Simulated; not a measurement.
**C (Fd-3m): Sn_C, q = 0**

Wanted: the geometry of Sn_C at charge 0 in C (Fd-3m), and the states that it brings. We take a cell of 128 host atoms with 1 C taken out and 1 Sn put in.

Main program and level: unnamed code; plane-wave PAW DFT, PBEsol; relaxation and single points of a defect supercell.

## (1) The starting structure

The cell holds 128 atoms: 127 C and 1 Sn. Cell: a = 10.052 Å, b = 10.052 Å, c = 10.052 Å, α = 60.0°, β = 60.0°, γ = 60.0°. It derives from C (space group Fd-3m). Nearest the centre at fractional (0.500, 0.500, 0.500): Sn85 at 0.00 Å, C86 at 1.54 Å, C54 at 1.54 Å, C78 at 1.54 Å, C84 at 1.54 Å, C53 at 2.51 Å, C55 at 2.51 Å, C83 at 2.51 Å.

The host's dielectric constants go in as inputs: 5.87 for the electrons alone, 5.87 with the ions, from a response run on this crystal (DFPT, PBEsol) at that run's own cell.

The cell's shortest repeat is 10.1 Å.

## (2) Relaxing the atoms, PBEsol

Random displacements of about 0.05 Å break the site symmetry at the start, so that the relaxation can reach a distorted minimum if there is one. Forces are taken at one point at (¼, ¼, ¼).

q0.relax/input.yaml reads:

```yaml
crystal:
  lattice:
    - [0.0, 1.77688093, 1.77688093]
    - [1.77688093, 0.0, 1.77688093]
    - [1.77688093, 1.77688093, 0.0]
  atoms:
    - { symbol: C, position: [0.0, 0.0, 0.0] }
    - { symbol: C, position: [0.25, 0.25, 0.25] }
  supercell: [4, 4, 4]
  defects: [{ substitution: { at: 84, symbol: Sn } }]
basis:
  ecutwfc: 420
  xc_grid: 2
hamiltonian:
  xc: pbesol
  pseudopotentials: { kind: paw, paw: { folder: soft_1 }, xc_functional: pbe }
kpoints:
  mp_grid: { grid: [1, 1, 1], shift: [0.25, 0.25, 0.25] }
scf:
  occupations: { method: fixed }
  max_iter: 80
output:
  forces: true
  charged_corrections: { epsilon: 5.87, static_epsilon: 5.87 }
relax:
  f_tol: 0.02
  max_steps: 80
  random_displacement: { amplitude: 0.05, seed: 7986 }
checkpoint:
  write: "../q0.relax.run"
  compress: false
  write_wavefunctions: true
  write_every: 100000
```

On the command line:

```console
$ dft run input.yaml --threads 4 --pin off --max-ram 7536MiB --backend cpu --events-out ev --progress --plain --runs-dir out
```

Numbers of over 12 decimals in the logs are rounded to 6 here.

Output:

```text
[... repeated set-up lines and file paths are left out, and long positions are rounded to six places ...]
Engine: dft, aarch64-unknown-linux-gnu
Pseudopotentials: kind: paw
Pseudopotential: C, paw, valence charge 4, recommended cutoff 420 eV (normal), soft_1/C.paw
Pseudopotential: Sn, paw, valence charge 14, recommended cutoff 420 eV (normal), soft_1/Sn.paw
Functional definition: PBEsol
  exchange = pbesol_x
  correlation = pbesol_c
Crystal: 128 atoms, lattice volume = 718.100 Å³
Basis set: ecut = 420 eV, 14163 PW (Γ), exchange–correlation on 144×144×144 points (8 copies of the dense FFT grid, shifted against one another)
Bands: 389, of which v1, the nominal top of the filled ones, is band 261 counted from 1 (260 counted from 0)
Symmetry: 1 space group operations
k-points: 1
Non-local potential: C, projectors of the file, l = 0: 2, l = 1: 2, l = 2: 1
Non-local potential: Sn, projectors of the file, l = 0: 2, l = 1: 2, l = 2: 2, l = 3: 1
PAW form: soft (Blöchl's): semilocal exchange-correlation on the pseudo side does not see the compensation charge
PAW frozen core: C, regenerated for the run's functional, and the local potential with it (the file was generated under x = pbe(κ = 0.804, μ = 0.219515), c = pbe(β = 0.066725))
PAW frozen core: Sn, regenerated for the run's functional, and the local potential with it (the file was generated under x = pbe(κ = 0.804, μ = 0.219515), c = pbe(β = 0.066725))
PAW one-centre angular grid: C, 110 points (default); XC on 64 Gauss nodes
PAW one-centre angular grid: Sn, 590 points (default); XC on 64 Gauss nodes
Initial density: superposition of atomic densities (chi_scale 0.1, normalization cell, long waves kept (reshape's long-wave potential 0.28 eV rms))
Initial wavefunctions: pseudopotential atomic-orbital guess
Functional: x = pbesol(κ = 0.804, μ = 0.123457), c = pbesol(β = 0.046)
SCF iter   1: F=—  HF=-37278.741508 eV  |F-HF|=—  |Δ(HF+E_count)|=         —  Δρ=1.47e-1  dr2=1.24e2  ethr=3.10e-3  ⟨swp⟩=5.0  Hψ=1326  notcnv=0  defer=122
preconditioner: auto → Resta (q_TF=auto, 2.587 Å⁻¹)  ε∞=4.3  [insulator: Δε(μ)=4.508 eV  Ē_g=17.557 eV  n_scr=180 (ndim 8)  ℏωp=31.7 eV  f_vac=0.000  ε∞_Penn≈4.3]
SCF iter   2: F=—  HF=-37245.666443 eV  |F-HF|=—  |Δ(HF+E_count)|=    3.31e1  Δρ=7.72e-2  dr2=3.20e1  ethr=3.10e-3  ⟨swp⟩=4.0  Hψ=678  notcnv=0  defer=124
SCF iter   3: F=—  HF=-37233.627740 eV  |F-HF|=—  |Δ(HF+E_count)|=    1.20e1  Δρ=1.08e-2  dr2=7.25e-1  ethr=3.10e-3  ⟨swp⟩=3.0  Hψ=539  notcnv=0  defer=124
SCF iter   4: F=—  HF=-37233.553832 eV  |F-HF|=—  |Δ(HF+E_count)|=   7.39e-2  Δρ=3.29e-3  dr2=3.77e-2  ethr=1.39e-4  ⟨swp⟩=3.0  Hψ=670  notcnv=0  defer=126
SCF iter   5: F=—  HF=-37233.579265 eV  |F-HF|=—  |Δ(HF+E_count)|=   2.54e-2  Δρ=8.66e-4  dr2=4.13e-3  ethr=7.22e-6  ⟨swp⟩=3.0  Hψ=538  notcnv=0  defer=126
SCF iter   6: F=—  HF=-37233.578750 eV  |F-HF|=—  |Δ(HF+E_count)|=   5.15e-4  Δρ=1.73e-4  dr2=1.43e-4  ethr=7.92e-7  ⟨swp⟩=3.0  Hψ=542  notcnv=0  defer=126
SCF iter   7: F=-37233.578770 eV  HF=-37233.578769 eV  |F-HF|=5.50e-7  |Δ(HF+E_count)|=   1.95e-5  Δρ=4.24e-5  dr2=6.42e-6  ethr=1.92e-9  ⟨swp⟩=4.0  Hψ=1548  notcnv=0
SCF 1 converged in 7 iterations: F = -37233.578770 eV  dr2 = 6.42e-6
  greatest PAW one-centre occupation: 0.998 electrons in one spin orbital (limit 2), on the Sn atom at site 84 (counted from 0), in its partial waves of l = 2
relax step   1: F+E_penalty+E_count = -37233.57876954 eV  Δ(F+E_penalty+E_count) = +0.000e0 eV  max|allowed force component| = 2.397e1 eV/Å  Δτ_max = 0.0000 Å  (7 SCF iters, dr2 threshold 1.00e-5 eV, accepted)
[... the SCF cycles and remarks between the steps are left out from here to the last step ...]
relax step   2: F+E_penalty+E_count = -37252.46286266 eV  Δ(F+E_penalty+E_count) = -1.888e1 eV  max|allowed force component| = 8.111e0 eV/Å  Δτ_max = 0.1920 Å  (5 SCF iters, dr2 threshold 1.00e-4 eV, accepted)
relax step   3: F+E_penalty+E_count = -37258.73753852 eV  Δ(F+E_penalty+E_count) = -6.275e0 eV  max|allowed force component| = 6.734e-1 eV/Å  Δτ_max = 0.1714 Å  (5 SCF iters, dr2 threshold 1.00e-4 eV, accepted)
relax step   4: F+E_penalty+E_count = -37258.80815984 eV  Δ(F+E_penalty+E_count) = -7.062e-2 eV  max|allowed force component| = 1.288e-1 eV/Å  Δτ_max = 0.0172 Å  (4 SCF iters, dr2 threshold 2.83e-5 eV, accepted)
relax step   5: F+E_penalty+E_count = -37258.80505202 eV  Δ(F+E_penalty+E_count) = +3.108e-3 eV  max|allowed force component| = 1.754e-1 eV/Å  Δτ_max = 0.0076 Å  (4 SCF iters, dr2 threshold 1.04e-6 eV, rejected (line search))
SCF iter   1: F=—  HF=-37258.812379 eV  |F-HF|=—  |Δ(HF+E_count)|=         —  Δρ=5.69e-4  dr2=1.60e-3  ethr=3.27e-6  ⟨swp⟩=5.0  Hψ=755  notcnv=0  defer=126
SCF iter   2: F=—  HF=-37258.811957 eV  |F-HF|=—  |Δ(HF+E_count)|=   4.21e-4  Δρ=2.77e-4  dr2=3.05e-4  ethr=3.07e-7  ⟨swp⟩=2.0  Hψ=447  notcnv=0  defer=126
SCF iter   3: F=—  HF=-37258.811827 eV  |F-HF|=—  |Δ(HF+E_count)|=   1.30e-4  Δρ=3.86e-5  dr2=6.04e-6  ethr=5.85e-8  ⟨swp⟩=2.0  Hψ=530  notcnv=0  defer=119
SCF iter   4: F=—  HF=-37258.811161 eV  |F-HF|=—  |Δ(HF+E_count)|=   6.67e-4  Δρ=7.99e-6  dr2=2.99e-7  ethr=1.16e-9  ⟨swp⟩=2.0  Hψ=530  notcnv=0  defer=119
SCF iter   5: F=-37258.811161 eV  HF=-37258.811161 eV  |F-HF|=3.57e-9  |Δ(HF+E_count)|=   8.56e-9  Δρ=1.90e-6  dr2=2.08e-8  ethr=1.92e-11  ⟨swp⟩=4.0  Hψ=967  notcnv=0
SCF 6 converged in 5 iterations: F = -37258.811161 eV  dr2 = 2.08e-8
relax step   6: F+E_penalty+E_count = -37258.81116059 eV  Δ(F+E_penalty+E_count) = -3.001e-3 eV  max|allowed force component| = 1.261e-2 eV/Å  Δτ_max = 0.0030 Å  (5 SCF iters, accepted)
NSCF: frozen V_eff on 1 k-points
the band table was solved once a step of the walk had ended and its energy, with any forces and stress, was formed, with the checks that follow a solve (1851 applications of the Hamiltonian). They found nothing against the state; [...]
SCF converged after 5 iterations
Free energy (F): -37258.811161 eV
Harris-Foulkes:  -37258.811161 eV  (|F-HF|=3.57e-9)
Internal energy: -37258.811161 eV  (E = F + TS)
E sigma→0 (E₀):  -37258.811161 eV
Fermi energy:    14.191178 eV
--- Per-component energies (eV) ---
  E_band       = 2406.922184
  E_kinetic    = 11689.494848
  E_local      = -7759.575054  (includes V_loc(G=0)·N_el)
  E_nonlocal   = 3074.966915
  E_hartree    = 2151.667943
  E_xc         = -6173.138747
  E_vxc        = -7575.246247  (∫ρ·V_xc dr)
  E_paw        = -16507.108325  (= ΣΔE_a)
  E_vpaw       = -1326.057381  (= ΣTr[D̂ρ^β])
  E_aug_tail   = 0.002904  (compensation charges beyond the density's cutoff)
  E_ewald      = -23738.086246
  E_core_change = 2.964601  (= ΣΔE_core)
  E_smearing   = -0.000000  (= −TS)
  E_closure    = -0.000000  (closes the sum)
  Σ components = -37258.811161   (vs F -37258.811161, Δ=0.00e0)
--- Forces (eV/Å), atoms counted from 1 ---
  atom   1  C     -0.00114462     0.00029784     0.00040398
  atom   2  C      0.00035666     0.00241651     0.00231141
  [... 50 atoms left out ...]
  atom  53  C     -0.00271212    -0.00027902    -0.00170472
  atom  54  C     -0.00291055    -0.00066694    -0.00255711
  atom  55  C      0.00665398     0.00436447    -0.00650796
  [... 5 atoms left out ...]
  atom  61  C      0.00608620    -0.00375985     0.00463508
  [... 16 atoms left out ...]
  atom  78  C     -0.00309142     0.00043154    -0.00019619
  atom  79  C      0.01261055     0.00989914    -0.00482856
  [... 4 atoms left out ...]
  atom  84  C     -0.00512149    -0.00020972     0.00650742
  atom  85  Sn    -0.00819982    -0.00404191    -0.00688355
  atom  86  C     -0.00085197     0.00794760     0.01155220
  atom  87  C      0.00718939     0.00260636     0.00423866
  [... 41 atoms left out ...]
  max |Σ_I F_I| component: 2.49e-5 eV/Å
--- Band table (eV) ---
  k-point 0: bands = ["-7.7591", "-7.2772", "-7.2630", "-7.2629", [... 381 left out ...] "24.7541", "24.7544", "24.8020", "24.8133"]
--- Relaxed structure (6 steps of the walk, 5 accepted, 0 SCFs on fresh bases) ---
  F+E_penalty+E_count = -37258.81116059 eV   max|allowed force component| = 1.261e-2 eV/Å
  atoms:
    - { symbol: C, position: [0.000536, 0.000214, -0.000588] }
    - { symbol: C, position: [0.063060, 0.062734, 0.061944] }
    [... 50 atoms left out ...]
    - { symbol: C, position: [0.241667, 0.501832, 0.501024] }
    - { symbol: C, position: [0.272356, 0.576246, 0.575431] }
    - { symbol: C, position: [0.241396, 0.501938, 0.755043] }
    [... 5 atoms left out ...]
    - { symbol: C, position: [0.241393, 0.755855, 0.501123] }
    [... 16 atoms left out ...]
    - { symbol: C, position: [0.576555, 0.272057, 0.575422] }
    - { symbol: C, position: [0.502264, 0.241067, 0.755021] }
    [... 4 atoms left out ...]
    - { symbol: C, position: [0.576547, 0.576235, 0.271257] }
    - { symbol: Sn, position: [0.500720, 0.500426, 0.499615] }
    - { symbol: C, position: [0.576881, 0.576574, 0.575803] }
    - { symbol: C, position: [0.502354, 0.502017, 0.754972] }
    [... 41 atoms left out ...]
```

Wall time 89 s (4 threads of Arm Neoverse V1, shared host); peak memory 1.9 GiB; 5.5 min of CPU time.

Step by step:

```tsv
step	energy less that of the first step (eV)	largest force component (eV/Å)
1	0.0000	23.9661
2	-18.8841	8.1107
3	-25.1588	0.6734
4	-25.2294	0.1288
5	-25.2263	0.1754
6	-25.2324	0.0126
```

Relaxation step 5 was tried and not accepted.

The atoms that moved most (Å, from the sites as typed, ahead of the random displacement, the mean shift of all atoms taken out):

```tsv
atom	dx	dy	dz	length
C86	0.197	0.197	0.196	0.340
C54	0.192	-0.194	-0.194	0.334
C78	-0.193	0.192	-0.193	0.334
C84	-0.193	-0.193	0.192	0.334
C115	-0.053	-0.026	0.052	0.079
C109	-0.053	0.052	-0.026	0.079
C91	-0.026	-0.053	0.052	0.079
C61	0.052	-0.053	-0.025	0.079
```

The largest force component ends at 0.0126 eV/Å, within the tolerance of 0.02 eV/Å. The energy fell by 25.23 eV, counted from the randomly displaced start.

Neighbours of Sn85 at the end:

```tsv
atom	distance (Å)
C84	1.874
C54	1.874
C78	1.874
C86	1.875
C93	2.583
C87	2.583
C117	2.583
C55	2.587
C61	2.587
C79	2.587
C91	2.587
C115	2.588
C109	2.588
C83	2.590
C53	2.590
C77	2.590
```

(Continued in part 2 of 2.)

[Logs are printed without paths, hosts, clocks, repeated set-up lines and the standing remarks that a program may print on its own settings, such as how far it seeks lower states.]

[Hosts, paths, dates, database ids (printed as entryN), source tags and the programs' standing remarks are cut or masked in the printed files.]

[A defect's name tells the site on which it was built; relaxed atoms can leave that site.]

[For some hosts the program warned that the k-mesh of the response run may be too coarse for force constants and the static dielectric constant; such warnings are not shown here.]
